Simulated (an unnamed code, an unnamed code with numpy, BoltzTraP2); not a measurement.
# What limits the mobility in KI

Wanted: Fröhlich constants, polaron energies and a first estimate of mobilities in KI. The cell was relaxed beforehand at this level; its volume lies 14.4 % under that of the starting entry.

Main program and level: unnamed code; DFT LDA, scalar-relativistic, plane waves, PAW.

## 1. Set-up

The structure is hexagonal, space group P6_3/mmc (No. 194). Conventional cell: a = 4.703 Å, b = 4.703 Å, c = 8.302 Å, α = 90.00°, β = 90.00°, γ = 120.00°. Nearest to K lie 6 I at 3.42 Å. Nearest to I lie 6 K at 3.42 Å. Farther neighbours and most contacts between anions are not listed. That group holds within 0.01 Å; judged at 0.001 Å it is Cmcm (No. 63).

## 2. Tighter thresholds

The runs that follow take small differences, which need a base closer to rest than an ordinary relaxation gives.

Contents of input.yaml:

```yaml
crystal:
  lattice:
    - [2.3502716058, -4.0760451277, 0.0]
    - [2.3502716058, 4.0760451277, 0.0]
    - [0.0, 0.0, 8.301589374]
  atoms:
    - { symbol: K, position: [0.5, 0.5, 0.5] }
    - { symbol: K, position: [0.5, 0.5, 0.0] }
    - { symbol: I, position: [0.8330696403, 0.1669303597, 0.25] }
    - { symbol: I, position: [0.1669303597, 0.8330696403, 0.75] }
kpoints:
  mp_grid: { grid: [6, 6, 4] }
hamiltonian:
  xc: lda
scf:
  occupations: { method: fixed }
output:
  forces: true
  stress: true
  eigenvalues: true
relax:
  adjacent_minimum: "off"
  f_tol: 0.001
  max_steps: 60
  cell: { stress_tol: 0.01 }
```

On the command line:

```bash
dft run input.yaml --threads 2 --pin off --max-ram 5120MiB --backend cpu --events-out ev --progress --plain --runs-dir out
```

Numbers of over 12 decimals in the logs are rounded to 6 here.

Log:

```text
Engine: dft, aarch64-unknown-linux-gnu
Pseudopotentials: kind: paw
Pseudopotential: K, paw, valence charge 9, recommended cutoff 420 eV (normal), K.paw
Pseudopotential: I, paw, valence charge 17, recommended cutoff 420 eV (normal), I.paw
Functional definition: SPW92
  exchange = slater_x
  correlation = pw_c
Crystal: 4 atoms, lattice volume = 159.055 Å³
Basis set: ecut = 420 eV, 3069 PW (Γ)
[...]
F+E_penalty+E_count = -17710.11663026 eV   max|allowed force component| = 6.217e-5 eV/Å   (the final SCF, on the basis selected at the relaxed cell)
  cell:  # Å, volume = 158.8609 Å³
    - [2.350891, -4.074271, 0.0]
    - [2.350891, 4.074271, 0.0]
    - [0.0, 0.0, 8.292869]
  atoms:
    - { symbol: K, position: [0.5, 0.5, 0.500000] }
    - { symbol: K, position: [0.5, 0.5, 0] }
    - { symbol: I, position: [0.833241, 0.166759, 0.250000] }
    - { symbol: I, position: [0.166759, 0.833241, 0.750000] }
[key lines of the parts left out:]
SCF converged after 6 iterations
Free energy (F): -17710.116630 eV
Fermi energy:    2.973705 eV
P = ⅓ Tr σ = 0.0019 GPa (0.019 kbar)
```

Run time: 18 s. Hardware: 2 threads of Arm Neoverse V2, shared host; peak memory 0.47 GiB; 35 s of CPU time.

The steps of the relaxation:

| step | energy less that of the first step (eV) | largest force component (eV/Å) | pressure (GPa) | volume (Å³) |
| --- | --- | --- | --- | --- |
| 1 | 0.0000 | 0.0009 | -0.02 | 159.06 |
| 2 | 0.0000 | 0.0005 | -0.01 | 158.97 |
| 3 | 0.0000 | 0.0001 | 0.00 | 158.86 |
| 4* | 0.0000 | 0.0001 | 0.00 | 158.86 |

Relaxation steps marked * repeat the geometry before them on a plane-wave basis chosen anew for their cell, so energy and pressure can jump there.

Forces are held to the 8 operations that the run works with; a distortion that breaks them can't arise in this run.

| conventional cell, symmetrised | before | after | change |
| --- | --- | --- | --- |
| a (Å) | 4.703 | 4.703 | +0.0 % |
| b (Å) | 4.703 | 4.703 | +0.0 % |
| c (Å) | 8.302 | 8.293 | -0.1 % |
| volume (Å³/atom) | 39.76 | 39.72 | -0.1 % |

Final coordinates:

```xyz
4
Lattice="2.3509 -4.0743 0.0000 2.3509 4.0743 0.0000 0.0000 0.0000 8.2929" Properties=species:S:1:pos:R:3 pbc="T T T"
K     2.3509    0.0000    4.1464
K     2.3509    0.0000    0.0000
I     2.3509   -2.7154    2.0732
I     2.3509    2.7154    6.2197
```

This step gave:

- free energy: -17710.1166 eV
- pressure: 0.001918 GPa
- energy per atom: -4427.5292 eV
- volume per atom: 39.72 Å³
- VBM k: 0, 0, 0
- CBM k: 0, 0, 0
- gap on the ground-state mesh: 3.757 eV
- direct gap on the ground-state mesh: 3.757 eV

## 3. Effective masses

The curvature is taken from levels at small steps around each extremum, in 13 directions and at two step lengths.

Contents of input.yaml:

```yaml
crystal:
  lattice:
    - [2.3508905406, -4.0742707085, 0.0]
    - [2.3508905406, 4.0742707085, 0.0]
    - [0.0, 0.0, 8.2928690607]
  atoms:
    - { symbol: K, position: [0.5, 0.5, 0.5] }
    - { symbol: K, position: [0.5, 0.5, 0.0] }
    - { symbol: I, position: [0.833240633, 0.166759367, 0.25] }
    - { symbol: I, position: [0.166759367, 0.833240633, 0.75] }
kpoints:
  mp_grid: { grid: [6, 6, 4] }
hamiltonian:
  xc: lda
scf:
  occupations: { method: gaussian, width: 0.01 }
  n_extra_bands: 10
output:
  eigenvalues: true
  eigenstates:
    kpoints:
      - [0.0, 0.0, 0.0]
      - [0.002993247, 0.002993247, 0.0]
      - [-0.005187523, 0.005187523, 0.0]
      - [0.0, 0.0, 0.010558809]
      - [-0.001551587, 0.005784678, 0.0]
      - [0.005784678, -0.001551587, 0.0]
      - [0.002116545, 0.002116545, 0.007466205]
      - [0.002116545, 0.002116545, -0.007466205]
      [... 204 more points cut here ...]
checkpoint:
  read: start.run
  write: ck
  compress: false
  write_wavefunctions: false
  write_every: 100000
```

Log:

```text
[...]
Crystal: 4 atoms, lattice volume = 158.861 Å³
Basis set: ecut = 420 eV, 3069 PW (Γ)
Bands: 36, of which v1, the nominal top of the filled ones, is band 26 counted from 1 (25 counted from 0)
Symmetry: 8 space group operations
[...]
k-points: 39 of 144
[...]
--- Band table (eV; the first three rows and the last of 39) ---
  k-point 0: bands = [... 22 lower, 2.5983, 2.7329, 2.9720, 2.9737, 6.7308, 8.2882, 8.3706, 9.4462, ... 6 higher]
  k-point 1: bands = [... 22 lower, 2.6468, 2.6485, 2.9116, 2.9133, 7.1663, 8.2958, 8.4779, 9.5700, ... 6 higher]
  k-point 2: bands = [... 22 lower, 2.7742, 2.7742, 2.7759, 2.7759, 7.9282, 7.9282, 9.1365, 9.1365, ... 6 higher]
  k-point 38: bands = [... 22 lower, 2.3079, 2.3079, 2.5166, 2.5166, 8.2836, 8.2836, 8.4920, 8.4920, ... 6 higher]
[key lines of the parts left out:]
SCF converged after 3 iterations
Free energy (F): -17710.116630 eV
Fermi energy:    4.852275 eV
```

Run time: 21 s. Hardware: 2 threads; peak memory 0.75 GiB.

Numbers from this step:

| Quantity | Value |
| --- | --- |
| gap | 3.757 eV |
| least direct gap at the extrema | 3.757 eV |

Principal masses from central differences at 0.008 and 0.03 1/Å; none where several bands meet, where no mass tensor could be fitted or where the gap at the point is too small for a parabola. Band extrema:

| band | point | k1 | k2 | k3 | valleys in the zone | degeneracy | E - E_VBM (eV) | direct gap there (eV) | m1 (m_e) | m2 (m_e) | m3 (m_e) | DOS mass of one valley (m_e) | conductivity mass (m_e) | non-parabolicity (1/eV) |
| --- | --- | --- | --- | --- | --- | --- | --- | --- | --- | --- | --- | --- | --- | --- |
| conduction | Γ | 0 | 0 | 0 | 1 | 1 | 3.757 | 3.757 | 0.275 | 0.311 | 0.311 | 0.299 | 0.298 | - |
| conduction | S | 0 | -0.5 | 0 | 2 | 1 | 4.689 | 5.11 | 0.291 | 0.739 | 0.98 | 0.595 | 0.516 | - |
| conduction | Y | -0.5 | -0.5 | 0 | 1 | 1 | 4.69 | 5.109 | 0.291 | 0.74 | 0.979 | 0.595 | 0.516 | - |
| valence | Γ | 0 | 0 | 0 | 1 | 2 | 0 | 3.757 | - | - | - | - | - | - |

The refined gap is 3.757 eV, within a few meV of the value on the ground-state mesh. Spin–orbit coupling is left out, and with these heavy atoms it can move the edges and change the masses.

## 4. Deformation potentials

Levels of different cells share no zero. Differences between bands need none; single edges are taken against the potential at the nuclei and a deep semicore band.

This step: DFT LDA, scalar-relativistic, plane waves, PAW (unnamed code with numpy post-processing).

This step gave:

* modulus for uniform scaling (Voigt): 16.1 GPa
* conduction volume potential: -3.433 eV, from the deepest semicore band
* valence volume potential: -0.932 eV, from the deepest semicore band
* longitudinal constants: 21.1, 21, 27.7 GPa, along x, y and z of the run's Cartesian frame, ions relaxed
* effective acoustic potentials: 3.52, 1.75 eV, electrons and holes, as the scattering model takes them: the volume part, with a shear part where a uniaxial potential or b and d were obtained; below cubic symmetry the r.m.s. over the strain directions that were run, each counted once
* bulk modulus: 15.9 GPa
* volume deformation potential of the gap: -2.5 eV, dE_gap/dlnV
* pressure coefficient of the gap: 137.9 meV/GPa

Central differences at +-0.005; hydro per unit volume strain; mean over a degenerate set; potential at the nuclei: smooth potential under a Gaussian of 0.2 Å, mean over atoms; neither reference gives absolute potentials. Deformation, by row:

| strain | band | point | kx (Å⁻¹) | ky (Å⁻¹) | kz (Å⁻¹) | dE/d(strain), from the electrostatic potential at the nuclei (eV) | the same from the deepest semicore band (eV) | lowest branch less the mean (eV) | highest branch less the mean (eV) |
| --- | --- | --- | --- | --- | --- | --- | --- | --- | --- |
| hydro | conduction | Γ | 0 | 0 | 0 | -2.137 | -3.433 | - | - |
| hydro | valence | Γ | 0 | 0 | 0 | 0.363 | -0.932 | -0.057 | 0.057 |
| xx | conduction | Γ | 0 | 0 | 0 | -1.668 | -2.893 | - | - |
| xx | valence | Γ | 0 | 0 | 0 | -0.366 | -1.591 | -1.421 | 1.421 |
| yy | conduction | Γ | 0 | 0 | 0 | -1.673 | -2.889 | - | - |
| yy | valence | Γ | 0 | 0 | 0 | -0.361 | -1.577 | -1.422 | 1.422 |
| zz | conduction | Γ | 0 | 0 | 0 | -3.073 | -4.515 | - | - |
| zz | valence | Γ | 0 | 0 | 0 | 1.814 | 0.372 | -0.171 | 0.171 |

One per cent more volume, by uniform scaling, moves the gap of 3.76 eV by -25 meV.

## 5. Linear response at Γ

The response to fields and displacements at Γ gives ε∞, the Born charges and the optical modes.

This step: DFT LDA, scalar-relativistic, plane waves, PAW (unnamed code).

input.yaml, the sections that differ from step 3:

```yaml
scf:
  occupations: { method: fixed }
output:
  eigenvalues: true
phonons:
  method: dfpt
  dielectric: true
  rigid_motions: translations
# crystal, kpoints, hamiltonian: as in step 3
# checkpoint: removed
```

Log:

```text
[...]
Crystal: 4 atoms, lattice volume = 158.861 Å³
Basis set: ecut = 420 eV, 3069 PW (Γ), exchange–correlation on 64×64×120 points (8 copies of the dense FFT grid, shifted against one another)
Bands: 32, of which v1, the nominal top of the filled ones, is band 26 counted from 1 (25 counted from 0)
[... 1 set-up line as in the run before ...]
k-points: 76 of 144 (irreducible under 1 space group operation, time reversal used)
[...]
optical modes at Γ + LO–TO along q̂ = [1.0000, 0.0000, 0.0000]:
      ω (cm⁻¹)  modes    IR ((D/Å)²/amu)
[...]
optical modes at Γ + LO–TO along q̂ = [0.0000, 1.0000, 0.0000]:
      ω (cm⁻¹)  modes    IR ((D/Å)²/amu)
[...]
optical modes at Γ + LO–TO along q̂ = [0.0000, 0.0000, 1.0000]:
      ω (cm⁻¹)  modes    IR ((D/Å)²/amu)
[...]
110.20      1             1.8146
        110.25      1             1.8111
        151.37      1             0.0000
        152.01      1             2.0677
[key lines of the parts left out:]
SCF converged after 8 iterations
Free energy (F): -17710.116631 eV
Fermi energy:    2.973704 eV
```

It took 3.3 min on 2 threads; peak memory 1.8 GiB; 6.4 min of CPU time.

Numbers from this step:

```
point group : mmm
```

ε∞:

```
3.12 0.00 0.00
0.00 3.12 0.00
0.00 0.00 3.12
```

ε₀ (ions relaxed, fixed cell):

```
5.12 0.00 0.00
0.00 5.12 0.00
0.00 0.00 5.08
```

Born charge (rows field, columns displacement) (e), principal values of the symmetric part by kind of site:

| atom | atoms with these values | low | middle | high | mean |
| --- | --- | --- | --- | --- | --- |
| K1 | 2 | 1.08 | 1.08 | 1.16 | 1.11 |
| I3 | 2 | -1.16 | -1.08 | -1.08 | -1.11 |

In full for K1:

```
1.08 0.00 0.00
0.00 1.08 0.00
0.00 0.00 1.16
```

No LO-TO term; unit eigenvectors of the mass-weighted matrix. Modes at Γ, with each element's share of the kinetic energy:

| mode | frequency (cm⁻¹) | symmetry | K % | I % |
| --- | --- | --- | --- | --- |
| 1 | 0.0 | - | 24 | 76 |
| 2 | 0.0 | - | 24 | 76 |
| 3 | 0.0 | - | 24 | 76 |
| 4 | 55.8 | - | 0 | 100 |
| 5 | 55.8 | - | 0 | 100 |
| 6 | 72.1 | B3g | 0 | 100 |
| 7 | 93.4 | - | 100 | 0 |
| 8 | 93.4 | - | 100 | 0 |
| 9 | 110.2 | - | 76 | 24 |
| 10 | 110.2 | - | 76 | 24 |
| 11 | 119.2 | B1u | 76 | 24 |
| 12 | 151.4 | B2u | 100 | 0 |

Displacements in mode 4 (55.8 cm⁻¹), the largest set to 1:
```
K1   0.00  0.00  0.00
K2   0.00  0.00  0.00
I3   1.00  0.00  0.00
I4  -1.00  0.00  0.00
```

Displacements in mode 12 (151.4 cm⁻¹), the largest set to 1:
```
K1   0.00  0.00  1.00
K2   0.00  0.00 -1.00
I3   0.00  0.00  0.00
I4   0.00  0.00  0.00
```

The ions raise the dielectric constant from 3.12 to 5.10, as means over the axes. At Γ itself the modes leave out the LO-TO term; with it the longitudinal polar modes lie above their transverse partners.

## 6. Polaron and mobility models

The masses and dielectric data now enter closed formulas: Feynman's polaron for polar coupling, and, with the potentials and the stiffness, relaxation times for acoustic, polar and impurity scattering.

This step: DFT LDA, scalar-relativistic, plane waves, PAW (unnamed code with numpy post-processing).

Parabolic valleys; elastic rates added, polar scattering with in-scattering (Rode's ladder). Electrons at 300 K, model:

| n = N_ionised (cm^-3) | mobility (cm²/Vs) | \|S\| (uV/K) | conductivity (S/cm) | power factor (uW/cm K²) |
| --- | --- | --- | --- | --- |
| 1.00e15 | 73.3 | 944 | 0.0117 | 0.0105 |
| 1.00e16 | 72.3 | 747 | 0.116 | 0.0646 |
| 1.00e17 | 67.9 | 555 | 1.09 | 0.335 |
| 1.00e18 | 59.3 | 367 | 9.5 | 1.28 |
| 1.00e19 | 54.3 | 180 | 87 | 2.83 |
| 1.00e20 | 47.6 | 54 | 763 | 2.26 |

Isotropic Froehlich model, one effective LO mode; binding, v, w, mass and radius near 0 K, while the mobility takes v and w at 300 K. Polarons, by row:

| carrier | Froehlich alpha | alpha hw (meV) | Feynman binding energy (meV) | v | w | model mass v²/w² (band masses) | radius (Å) | Hellwarth mobility at 300 K (cm²/Vs) |
| --- | --- | --- | --- | --- | --- | --- | --- | --- |
| electron | 1.88 | 33.7 | 34.8 | 3.18 | 2.69 | 1.4 | 48.5 | 54.1 |
| hole | 4.21 | 75.7 | 81.4 | 3.71 | 2.26 | 2.68 | 13.5 | 2.95 |

300 K, model. Table of mobility, electron, mobility by carriers:

| carriers (cm^-3) | mobility, electron, mobility (cm²/Vs) |
| --- | --- |
| 1.0e15 | 73.3 |
| 1.0e16 | 72.3 |
| 1.0e17 | 67.9 |
| 1.0e18 | 59.3 |
| 1.0e19 | 54.3 |
| 1.0e20 | 47.6 |

Models at n = N_ionised = 1e16 cm^-3; no intervalley or optical deformation scattering. The electron mobility by temperature; values in cm²/Vs:

| temperature (K) | Hellwarth polaron | acoustic | polar optical | impurity | total |
| --- | --- | --- | --- | --- | --- |
| 100 | 150 | 12200 | 384 | 3590 | 278 |
| 150 | 90.9 | 6660 | 166 | 5560 | 145 |
| 200 | 70.8 | 4330 | 111 | 7700 | 103 |
| 300 | 54.1 | 2360 | 76.5 | 12400 | 72.3 |
| 400 | 46.3 | 1530 | 63.2 | 17500 | 59.5 |
| 500 | 41.5 | 1100 | 55.7 | 23100 | 51.9 |
| 700 | 35.4 | 662 | 46.8 | 35100 | 42.5 |

Models at n = N_ionised = 1e16 cm^-3; no intervalley or optical deformation scattering. Hole mobility, Hellwarth polaron against temperature:

| temperature (K) | hole mobility, Hellwarth polaron (cm²/Vs) |
| --- | --- |
| 100 | 6.67 |
| 150 | 4.26 |
| 200 | 3.52 |
| 300 | 2.95 |
| 400 | 2.69 |
| 500 | 2.52 |
| 700 | 2.28 |

Formulas: α = (e²/4πε₀ħ)(1/ε∞ − 1/ε₀)√(m/2ħω) with the density-of-states mass of one valley; Feynman's variational v and w at temperature (Ōsaka), with Hellwarth's mobility on the conductivity mass; acoustic rate ∝ D² kT g(E)/C; Brooks–Herring impurities; elastic rates added at each energy, and the polar term solved with its in-scattering on Rode's ladder of energies E ± ħω; hydrogenic level 13.6 eV · m/ε₀² on the conductivity mass. The relaxation-time rows were computed again from the same inputs, since a first pass had left out the in-scattering and read low.

The models took:

| Property | Result |
| --- | --- |
| masses from | DFT LDA, scalar-relativistic, plane waves, PAW  |
| coupling from | DFT LDA, scalar-relativistic, plane waves, PAW  |
| ε∞ | 3.118  |
| ε static | 5.105  |
| LO energy | 17.96 meV, effective (Hellwarth-Biaggio B) |
| longitudinal modulus | 23.3 GPa |
| potential reference | deepest semicore band  |
| electron DOS mass | 0.299 m_e, one valley and band |
| electron conductivity mass | 0.298 m_e |
| electron valleys or bands | 1  |
| electron deformation potential | 3.52 eV (0.5 at least) |
| hole DOS mass | 1.51 m_e, one valley and band |
| hole conductivity mass | 1.56 m_e |
| hole valleys or bands | 2  |

## 7. Results

```yaml
electron_polaron: α = 1.88, binding 34.8 meV, Hellwarth mobility (polar modes) 54.1 cm²/Vs at 300 K
hole_polaron: α = 4.21, binding 81.4 meV, Hellwarth mobility (polar modes) 2.95 cm²/Vs at 300 K
electron_mobility_model_300_k_1e17_cm_minus3: 67.9 cm²/Vs
```

**Reading.** The relaxation-time mobilities include in-scattering, computed again from the inputs after a first pass without it. Both carriers couple with intermediate strength, and form large polarons of raised mass. No relaxation-time mobility is given for the hole: its polar coupling is too strong for a scattering picture. The continuum model cannot tell whether a carrier traps itself on a few atoms, as holes do in many halides and oxides. Two models stand side by side: the polaron model dresses the carrier and counts polar modes alone, while the relaxation-time model keeps the bare mass and adds acoustic and impurity scattering, so their mobilities need not agree. Hellwarth's formula also reads low where kT is well under the phonon energy, by about 3kT/2ħω. For electrons at 300 K and 1e16 cm⁻³ the polar optical scattering limits the model's mobility. The pressure coefficient in the table follows from the strain along each axis, since pressure strains this cell unevenly. These are closed-form models on parabolic, isotropic bands, good for trends. They leave out intervalley, optical deformation and piezoelectric scattering, so where polar coupling is weak the mobilities can be several times too high, for holes up to ten times. Semilocal functionals usually give gaps that are too small, and light masses that are too light along with them. Spin–orbit coupling is left out, which can shift and split bands of the heavier elements. Principal masses come from a fit over all directions and scatter against single directions by up to about 15 % where the bands are not parabolic. Below cubic symmetry pressure strains the axes unequally, so the pressure coefficient is built from the potentials along the axes and differs from −a/B. The relaxation ended in space group P6_3/mmc.

[Launcher and loader lines and one remark on files are left out of these logs.]

[Logs are printed without paths, hosts, clocks, repeated set-up lines and the standing remarks that a program may print on its own settings, such as how far it seeks lower states.]

[Hosts, paths, dates, database ids (printed as entryN), source tags and the programs' standing remarks are cut or masked in the printed files.]
